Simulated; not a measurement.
## Charge state +1 of Te_N in GaN (P6_3mc)

One charge state (+1) of a substitutional impurity in GaN (P6_3mc), run in a cell of 72 host atoms with 1 N taken out and 1 Te put in.

Calculated with an electronic-structure code; plane-wave PAW DFT, r2SCAN; relaxation and single points of a defect supercell at fixed charge in a uniform background.

## Step 1: The starting structure

The cell holds 72 atoms: 36 Ga, 35 N and 1 Te. Its edges and angles: a = 9.550 Å, b = 9.550 Å, c = 10.368 Å, α = 90.0°, β = 90.0°, γ = 120.0°. It derives from GaN (space group P6_3mc). Nearest the centre at fractional (0.556, 0.444, 0.438): Te35 at 0.00 Å, Ga26 at 1.95 Å, Ga58 at 1.95 Å, Ga34 at 1.95 Å, Ga33 at 1.95 Å, N28 at 3.18 Å, N32 at 3.18 Å, N60 at 3.18 Å. The cell carries charge +1.

Structure file:

```xyz
72
Lattice="9.5498 0.0000 0.0000 -4.7749 8.2704 0.0000 0.0000 0.0000 10.3677" Properties=species:S:1:pos:R:3 pbc="T T T"
Ga    1.5916    0.9189    2.5873
Ga    0.0000    1.8379    5.1792
N     1.5916    0.9189    4.5405
N     0.0000    1.8379    1.9486
Ga    1.5916    0.9189    7.7711
Ga    0.0000    1.8379   10.3630
N     1.5916    0.9189    9.7243
N     0.0000    1.8379    7.1324
Ga    0.0000    3.6757    2.5873
Ga   -1.5916    4.5947    5.1792
N     0.0000    3.6757    4.5405
N    -1.5916    4.5947    1.9486
Ga    0.0000    3.6757    7.7711
Ga   -1.5916    4.5947   10.3630
N     0.0000    3.6757    9.7243
N    -1.5916    4.5947    7.1324
Ga   -1.5916    6.4325    2.5873
Ga   -3.1833    7.3515    5.1792
N    -1.5916    6.4325    4.5405
N    -3.1833    7.3515    1.9486
Ga   -1.5916    6.4325    7.7711
Ga   -3.1833    7.3515   10.3630
N    -1.5916    6.4325    9.7243
N    -3.1833    7.3515    7.1324
Ga    4.7749    0.9189    2.5873
Ga    3.1833    1.8379    5.1792
N     4.7749    0.9189    4.5405
N     3.1833    1.8379    1.9486
Ga    4.7749    0.9189    7.7711
Ga    3.1833    1.8379   10.3630
N     4.7749    0.9189    9.7243
N     3.1833    1.8379    7.1324
Ga    3.1833    3.6757    2.5873
Ga    1.5916    4.5947    5.1792
Te    3.1833    3.6757    4.5405
N     1.5916    4.5947    1.9486
Ga    3.1833    3.6757    7.7711
Ga    1.5916    4.5947   10.3630
N     3.1833    3.6757    9.7243
N     1.5916    4.5947    7.1324
Ga    1.5916    6.4325    2.5873
Ga    0.0000    7.3515    5.1792
N     1.5916    6.4325    4.5405
N     0.0000    7.3515    1.9486
Ga    1.5916    6.4325    7.7711
Ga    0.0000    7.3515   10.3630
N     1.5916    6.4325    9.7243
N     0.0000    7.3515    7.1324
Ga    7.9582    0.9189    2.5873
Ga    6.3665    1.8379    5.1792
N     7.9582    0.9189    4.5405
N     6.3665    1.8379    1.9486
Ga    7.9582    0.9189    7.7711
Ga    6.3665    1.8379   10.3630
N     7.9582    0.9189    9.7243
N     6.3665    1.8379    7.1324
Ga    6.3665    3.6757    2.5873
Ga    4.7749    4.5947    5.1792
N     6.3665    3.6757    4.5405
N     4.7749    4.5947    1.9486
Ga    6.3665    3.6757    7.7711
Ga    4.7749    4.5947   10.3630
N     6.3665    3.6757    9.7243
N     4.7749    4.5947    7.1324
Ga    4.7749    6.4325    2.5873
Ga    3.1833    7.3515    5.1792
N     4.7749    6.4325    4.5405
N     3.1833    7.3515    1.9486
Ga    4.7749    6.4325    7.7711
Ga    3.1833    7.3515   10.3630
N     4.7749    6.4325    9.7243
N     3.1833    7.3515    7.1324
```

Known beforehand: the electronic dielectric constant, (5.83, 5.83, 6.02), and the static one, (10.10, 10.10, 11.19), computed on the host (DFPT, PBEsol, on the r2SCAN cell), and a cell off the functional's own equilibrium shifts the ionic part.

The cell's shortest repeat is 9.5 Å.

## Step 2: Geometry, r2SCAN

Random displacements of about 0.05 Å break the site symmetry at the start, so that the relaxation can reach a distorted minimum if there is one. Forces are taken at one point at (¼, ¼, ¼). The cell holds 1 electron fewer than the neutral one, with a uniform background that keeps it neutral on the whole.

File qp1.relax/input.yaml:

```yaml
crystal:
  lattice:
    - [3.18327254, 0.0, 0.0]
    - [-1.59163627, 2.75679489, 0.0]
    - [0.0, 0.0, 5.18383161]
  atoms:
    - { symbol: Ga, position: [0.66666667, 0.33333333, 0.49910624] }
    - { symbol: Ga, position: [0.33333333, 0.66666667, 0.99910624] }
    - { symbol: "N", position: [0.66666667, 0.33333333, 0.87589376] }
    - { symbol: "N", position: [0.33333333, 0.66666667, 0.37589376] }
  supercell: [3, 3, 2]
  defects: [{ substitution: { at: 34, symbol: Te } }]
total_charge: 1
basis:
  ecutwfc: 500
  xc_grid: 2
hamiltonian:
  xc: r2scan
  pseudopotentials: { kind: paw, paw: { folder: soft_1 } }
kpoints:
  mp_grid: { grid: [1, 1, 1], shift: [0.25, 0.25, 0.25] }
scf:
  occupations: { method: fixed }
  max_iter: 60
output:
  forces: true
  charged_corrections: { epsilon: [5.83, 5.83, 6.02], static_epsilon: [10.1, 10.1, 11.19] }
relax:
  f_tol: 0.02
  max_steps: 80
  random_displacement: { amplitude: 0.05, seed: 3701 }
checkpoint:
  write: "../qp1.relax.run"
  compress: false
  write_wavefunctions: true
  write_every: 100000
```

Launch:

```console
$ dft run input.yaml --threads 4 --pin off --max-ram 15073MiB --backend cpu --events-out ev --progress --plain --runs-dir out
```

Numbers of over 12 decimals in the logs are rounded to 6 here.

Output:

```text
[... repeated set-up lines and file paths are left out, and long positions are rounded to six places ...]
Engine: dft, aarch64-unknown-linux-gnu
Pseudopotentials: kind: paw
Pseudopotential: Ga, paw, valence charge 13, recommended cutoff 500 eV (meta_gga), soft_1/Ga.paw
Pseudopotential: N, paw, valence charge 5, recommended cutoff 500 eV (meta_gga), soft_1/N.paw
Pseudopotential: Te, paw, valence charge 16, recommended cutoff 500 eV (meta_gga), soft_1/Te.paw
Functional definition: r2SCAN
  parameter k0 = 0.174
  parameter k1 = 0.065
  parameter a1 = 4.9479
  exchange = r2scan_x(k0 = k0, k1 = k1, a1 = a1)
  correlation = r2scan_c
Crystal: 72 atoms, lattice volume = 818.845 Å³
Basis set: ecut = 500 eV, 20899 PW (Γ), exchange–correlation on 144×144×160 points (8 copies of the dense FFT grid, shifted against one another)
Bands: 401, of which v1, the nominal top of the filled ones, is band 329 counted from 1 (328 counted from 0)
Symmetry: 1 space group operations
k-points: 1
Non-local potential: Ga, projectors of the file, l = 0: 2, l = 1: 2, l = 2: 3, l = 3: 1
Non-local potential: N, projectors of the file, l = 0: 2, l = 1: 2, l = 2: 1
Non-local potential: Te, projectors of the file, l = 0: 2, l = 1: 2, l = 2: 2, l = 3: 1
PAW form: soft (Blöchl's): semilocal exchange-correlation on the pseudo side does not see the compensation charge
PAW frozen core: Ga, regenerated for the run's functional (the file was generated under x = pbe(κ = 0.804, μ = 0.219515), c = pbe(β = 0.066725))
PAW frozen core: N, regenerated for the run's functional (the file was generated under x = pbe(κ = 0.804, μ = 0.219515), c = pbe(β = 0.066725))
PAW frozen core: Te, regenerated for the run's functional (the file was generated under x = pbe(κ = 0.804, μ = 0.219515), c = pbe(β = 0.066725))
PAW one-centre angular grid: Ga, 590 points (default); XC on 160 Gauss nodes
PAW one-centre angular grid: N, 302 points (default); XC on 160 Gauss nodes
PAW one-centre angular grid: Te, 590 points (default); XC on 160 Gauss nodes
Initial density: superposition of atomic densities (chi_scale 0.1, normalization cell, long waves kept (reshape's long-wave potential 0.33 eV rms))
Initial wavefunctions: pseudopotential atomic-orbital guess
Functional: x = r2scan, c = r2scan; τ floored in thin density (d = 2e-4 eV/Å³)
SCF iter   1: F=—  HF=-156970.241749 eV  |F-HF|=—  |Δ(HF+E_count)|=         —  Δρ=1.17e-1  dr2=8.83e1  dr2_τ=9.88e0  ethr=3.10e-3  ⟨swp⟩=6.0  Hψ=1395  notcnv=0  defer=65
preconditioner: auto → Resta (q_TF=auto, 2.631 Å⁻¹)  ε∞=4.4  [insulator: Δε(μ)=4.489 eV  Ē_g=18.026 eV  n_scr=236 (ndim 8)  ℏωp=33.0 eV  f_vac=0.000  ε∞_Penn≈4.4]
SCF iter   2: F=—  HF=-156951.889325 eV  |F-HF|=—  |Δ(HF+E_count)|=    1.84e1  Δρ=5.20e-2  dr2=1.29e1  dr2_τ=1.28e0  ethr=3.10e-3  ⟨swp⟩=3.0  Hψ=774  notcnv=0  defer=69
SCF iter   3: F=—  HF=-156952.905128 eV  |F-HF|=—  |Δ(HF+E_count)|=    1.02e0  Δρ=1.80e-2  dr2=2.12e0  dr2_τ=1.47e-1  ethr=1.96e-3  ⟨swp⟩=3.0  Hψ=673  notcnv=0  defer=68
SCF iter   4: F=—  HF=-156952.756113 eV  |F-HF|=—  |Δ(HF+E_count)|=   1.49e-1  Δρ=3.95e-3  dr2=8.06e-2  dr2_τ=3.92e-3  ethr=3.23e-4  ⟨swp⟩=4.0  Hψ=668  notcnv=0  defer=70
SCF iter   5: F=—  HF=-156952.810612 eV  |F-HF|=—  |Δ(HF+E_count)|=   5.45e-2  Δρ=1.63e-3  dr2=1.95e-2  dr2_τ=1.85e-3  ethr=1.22e-5  ⟨swp⟩=3.0  Hψ=766  notcnv=0  defer=70
SCF iter   6: F=—  HF=-156952.801215 eV  |F-HF|=—  |Δ(HF+E_count)|=   9.40e-3  Δρ=3.74e-4  dr2=1.16e-3  dr2_τ=3.28e-5  ethr=2.96e-6  ⟨swp⟩=2.0  Hψ=669  notcnv=0  defer=70
SCF iter   7: F=—  HF=-156952.801976 eV  |F-HF|=—  |Δ(HF+E_count)|=   7.61e-4  Δρ=1.42e-4  dr2=1.33e-4  dr2_τ=1.62e-5  ethr=1.77e-7  ⟨swp⟩=2.0  Hψ=664  notcnv=0  defer=70
SCF iter   8: F=—  HF=-156952.802017 eV  |F-HF|=—  |Δ(HF+E_count)|=   4.18e-5  Δρ=6.10e-5  dr2=2.80e-5  dr2_τ=2.33e-6  ethr=2.01e-8  ⟨swp⟩=2.0  Hψ=662  notcnv=0  defer=70
SCF iter   9: F=-156952.802021 eV  HF=-156952.802023 eV  |F-HF|=1.83e-6  |Δ(HF+E_count)|=   5.69e-6  Δρ=1.86e-5  dr2=2.70e-6  dr2_τ=1.48e-7  ethr=1.52e-9  ⟨swp⟩=5.0  Hψ=1391  notcnv=0
SCF 1 converged in 9 iterations: F = -156952.802021 eV  dr2 = 2.70e-6
  greatest PAW one-centre occupation: 0.999 electrons in one spin orbital (limit 2), on the Te atom at site 34 (counted from 0), in its partial waves of l = 2
relax step   1: F+E_penalty+E_count = -156952.80202120 eV  Δ(F+E_penalty+E_count) = +0.000e0 eV  max|allowed force component| = 1.941e1 eV/Å  Δτ_max = 0.0000 Å  (9 SCF iters, dr2 threshold 1.00e-5 eV, accepted)
[... the SCF cycles and remarks between the steps are left out from here to the last step ...]
relax step   2: F+E_penalty+E_count = -156962.80437098 eV  Δ(F+E_penalty+E_count) = -1.000e1 eV  max|allowed force component| = 8.142e0 eV/Å  Δτ_max = 0.1950 Å  (6 SCF iters, dr2 threshold 1.00e-4 eV, accepted)
relax step   3: F+E_penalty+E_count = -156967.12842616 eV  Δ(F+E_penalty+E_count) = -4.324e0 eV  max|allowed force component| = 3.040e0 eV/Å  Δτ_max = 0.2000 Å  (7 SCF iters, dr2 threshold 1.00e-4 eV, accepted)
relax step   4: F+E_penalty+E_count = -156967.79822408 eV  Δ(F+E_penalty+E_count) = -6.698e-1 eV  max|allowed force component| = 3.489e-1 eV/Å  Δτ_max = 0.1548 Å  (6 SCF iters, dr2 threshold 1.00e-4 eV, accepted)
relax step   5: F+E_penalty+E_count = -156967.81354723 eV  Δ(F+E_penalty+E_count) = -1.532e-2 eV  max|allowed force component| = 1.063e-1 eV/Å  Δτ_max = 0.0177 Å  (5 SCF iters, dr2 threshold 7.61e-6 eV, accepted)
relax step   6: F+E_penalty+E_count = -156967.81550140 eV  Δ(F+E_penalty+E_count) = -1.954e-3 eV  max|allowed force component| = 1.564e-2 eV/Å  Δτ_max = 0.0140 Å  (6 SCF iters, dr2 threshold 7.06e-7 eV, accepted)
iter 1 solved again at ethr=1.08e-11 eV; its pass at ethr=3.10e-3 eV (dr2=7.08e-8 eV) is discarded
SCF iter   1: F=—  HF=-156967.815501 eV  |F-HF|=—  |Δ(HF+E_count)|=         —  Δρ=3.42e-6  dr2=7.08e-8  dr2_τ=4.26e-9  ethr=1.08e-11  ⟨swp⟩=1.0  Hψ=1020  notcnv=0  defer=66
SCF iter   2: F=-156967.815501 eV  HF=-156967.815501 eV  |F-HF|=1.38e-8  |Δ(HF+E_count)|=   2.47e-9  Δρ=1.77e-6  dr2=2.14e-8  dr2_τ=6.89e-10  ethr=1.08e-11  ⟨swp⟩=4.0  Hψ=1163  notcnv=0
SCF 7 converged in 2 iterations: F = -156967.815501 eV  dr2 = 2.14e-8
relax step   7: F+E_penalty+E_count = -156967.81550147 eV  Δ(F+E_penalty+E_count) = -6.327e-8 eV  max|allowed force component| = 1.565e-2 eV/Å  Δτ_max = 0.0000 Å  (2 SCF iters, accepted)
NSCF: frozen V_eff on 1 k-points
the band table was solved once a step of the walk had ended and its energy, with any forces and stress, was formed, with the checks that follow a solve (1519 applications of the Hamiltonian). They found nothing against the state; [...]
iter 1 solved again at ethr=3.26e-12 eV; its pass at ethr=3.10e-3 eV (dr2=2.14e-8 eV) is discarded
SCF iter   1: F=—  HF=-156967.815501 eV  |F-HF|=—  |Δ(HF+E_count)|=         —  Δρ=1.77e-6  dr2=2.14e-8  dr2_τ=6.89e-10  ethr=3.26e-12  ⟨swp⟩=2.0  Hψ=1368  notcnv=0
SCF iter   2: F=-156967.815501 eV  HF=-156967.815501 eV  |F-HF|=6.49e-9  |Δ(HF+E_count)|=   1.14e-8  Δρ=1.19e-6  dr2=9.55e-9  dr2_τ=1.73e-10  ethr=3.26e-12  ⟨swp⟩=3.0  Hψ=1051  notcnv=0
SCF 8 converged in 2 iterations: F = -156967.815501 eV  dr2 = 9.55e-9
NSCF: frozen V_eff on 1 k-points
the band table was solved once a step of the walk had ended and its energy, with any forces and stress, was formed, with the checks that follow a solve (1133 applications of the Hamiltonian). They found nothing against the state; [...]
SCF converged after 2 iterations
Free energy (F): -156967.815501 eV
Harris-Foulkes:  -156967.815501 eV  (|F-HF|=6.49e-9)
Internal energy: -156967.815501 eV  (E = F + TS)
E sigma→0 (E₀):  -156967.815501 eV
Fermi energy:    9.829844 eV
--- Per-component energies (eV) ---
  E_band       = -561.415040
  E_kinetic    = 8719.137130
  E_local      = -51612.898442  (includes V_loc(G=0)·N_el)
  E_nonlocal   = -1875.432804
  E_hartree    = 32833.442565
  E_xc         = -4228.887399
  E_vxc        = -5070.721843  (∫ρ·V_xc dr)
  E_paw        = -81657.703419  (= ΣΔE_a)
  E_vpaw       = -16664.519530  (= ΣTr[D̂ρ^β])
  E_aug_tail   = 0.000988  (compensation charges beyond the density's cutoff)
  E_vtau       = 276.134596  (kinetic-family band-sum trace: ∫τ·v_τ [+ j·A + Jᵃ·Aᵃ] dr)
  E_ewald      = -59121.213874
  E_core_change = -24.260247  (= ΣΔE_core)
  E_smearing   = -0.000000  (= −TS)
  E_closure    = -0.000000  (closes the sum)
  E_deformation_potential = 18.517782  (in the stress; not in F)
  Σ components = -156967.815501   (vs F -156967.815501, Δ=0.00e0)
--- Forces (eV/Å), atoms counted from 1 ---
  atom   1  Ga     0.00173512     0.00438768     0.00443944
  atom   2  Ga     0.00612919     0.00466627    -0.00490760
  [... 23 atoms left out ...]
  atom  26  Ga     0.00007652     0.01212398    -0.01184712
  [... 1 atom left out ...]
  atom  28  N      0.00048794     0.00315072     0.00333863
  [... 3 atoms left out ...]
  atom  32  N     -0.00058765    -0.00361485     0.00694428
  atom  33  Ga    -0.00128925     0.00083216    -0.01327009
  atom  34  Ga     0.00386161    -0.00600672    -0.01131157
  atom  35  Te    -0.00273979     0.00452602     0.01569714
  atom  36  N      0.00264567     0.00068733     0.00738818
  [... 21 atoms left out ...]
  atom  58  Ga    -0.00539309    -0.00527999    -0.01403155
  [... 1 atom left out ...]
  atom  60  N     -0.00380818    -0.00047997     0.00387229
  [... 3 atoms left out ...]
  atom  64  N      0.00147763     0.00276313     0.01164169
  [... 8 atoms left out ...]
  max |Σ_I F_I| component: 2.91e-3 eV/Å
--- Charged-cell corrections in eV (Makov–Payne, q = +1.000 e, ε = [10.100, 10.100, 11.190]) ---
  F (periodic)     = -156967.815501  (uncorrected; the corrections below are reported, never added to it)
  E_corr1          = +0.209877  (monopole, q²α_M/2ε̄L, of the cell on which ε is isotropic)
  F Makov-Payne    = -156967.605624  (F + E_corr1; no measured alignment; for a localised charge, not one spread in a band: unchecked)
  no potential alignment in this run, which stands beside a crystal: run the host's input off dft write-host-input, and read the two finished runs by dft place-levels (neither reads a slab, a wire or a sheet, whose cell leaves a vacuum)
--- Band table (eV) ---
  k-point 0: bands = ["-26.4127", "-26.4115", "-26.4046", "-26.3733", [... 393 left out ...] "19.0646", "19.0937", "19.2051", "19.2762"]
--- Relaxed structure (7 steps of the walk, 7 accepted, 0 SCFs on fresh bases) ---
  F+E_penalty+E_count = -156967.81550147 eV   max|allowed force component| = 1.565e-2 eV/Å
  atoms:
    - { symbol: Ga, position: [0.222483, 0.110108, 0.248265] }
    - { symbol: Ga, position: [0.109684, 0.221479, 0.500241] }
    [... 23 atoms left out ...]
    - { symbol: Ga, position: [0.420424, 0.175480, 0.516607] }
    [... 1 atom left out ...]
    - { symbol: N, position: [0.439708, 0.212835, 0.176327] }
    [... 3 atoms left out ...]
    - { symbol: N, position: [0.440671, 0.214721, 0.698204] }
    - { symbol: Ga, position: [0.555414, 0.443431, 0.193470] }
    - { symbol: Ga, position: [0.420896, 0.578027, 0.516496] }
    - { symbol: Te, position: [0.554882, 0.443695, 0.428561] }
    - { symbol: N, position: [0.440146, 0.558713, 0.176550] }
    [... 21 atoms left out ...]
    - { symbol: Ga, position: [0.823169, 0.578343, 0.516512] }
    [... 1 atom left out ...]
    - { symbol: N, position: [0.785974, 0.559046, 0.176312] }
    [... 3 atoms left out ...]
    - { symbol: N, position: [0.784076, 0.558154, 0.698131] }
    [... 8 atoms left out ...]
```

Wall time 3.3 min (4 threads of Arm Neoverse V2, shared host); peak memory 2.8 GiB.

Step by step:

```
step  energy less that of the first step (eV)  largest force component (eV/Å)
   1                                   0.0000                         19.4110
   2                                 -10.0023                          8.1419
   3                                 -14.3264                          3.0397
   4                                 -14.9962                          0.3489
   5                                 -15.0115                          0.1063
   6                                 -15.0135                          0.0156
   7                                 -15.0135                          0.0156
```

The atoms that moved most (Å, from the sites as typed, ahead of the random displacement, the mean shift of all atoms taken out):

| atom | dx | dy | dz | length |
| --- | --- | --- | --- | --- |
| Ga33 | 0.006 | -0.003 | -0.582 | 0.582 |
| Ga26 | -0.004 | -0.381 | 0.177 | 0.420 |
| Ga34 | -0.330 | 0.191 | 0.175 | 0.420 |
| Ga58 | 0.327 | 0.194 | 0.176 | 0.419 |
| N60 | 0.064 | 0.034 | -0.121 | 0.141 |
| N28 | 0.002 | -0.072 | -0.121 | 0.141 |
| N36 | -0.054 | 0.031 | -0.118 | 0.134 |
| Ga38 | -0.059 | 0.034 | -0.102 | 0.122 |

The largest force component ends at 0.0156 eV/Å, within the tolerance of 0.02 eV/Å. The energy fell by 15.01 eV, counted from the randomly displaced start.

Neighbours of Te35 at the end:

| atom | distance (Å) |
| --- | --- |
| Ga26 | 2.399 |
| Ga58 | 2.399 |
| Ga34 | 2.399 |
| Ga33 | 2.437 |
| N36 | 3.231 |
| N28 | 3.238 |
| N27 | 3.238 |
| N59 | 3.239 |
| N60 | 3.239 |
| N3 | 3.239 |
| N67 | 3.241 |
| N11 | 3.243 |
| N43 | 3.245 |

[end of part 1 of 2]

[Logs are printed without paths, hosts, clocks, repeated set-up lines and the standing remarks that a program may print on its own settings, such as how far it seeks lower states.]

[Hosts, paths, dates, database ids (printed as entryN), source tags and the programs' standing remarks are cut or masked in the printed files.]

[A defect's name tells the site on which it was built; relaxed atoms can leave that site.]

[For some hosts the program warned that the k-mesh of the response run may be too coarse for force constants and the static dielectric constant; such warnings are not shown here.]
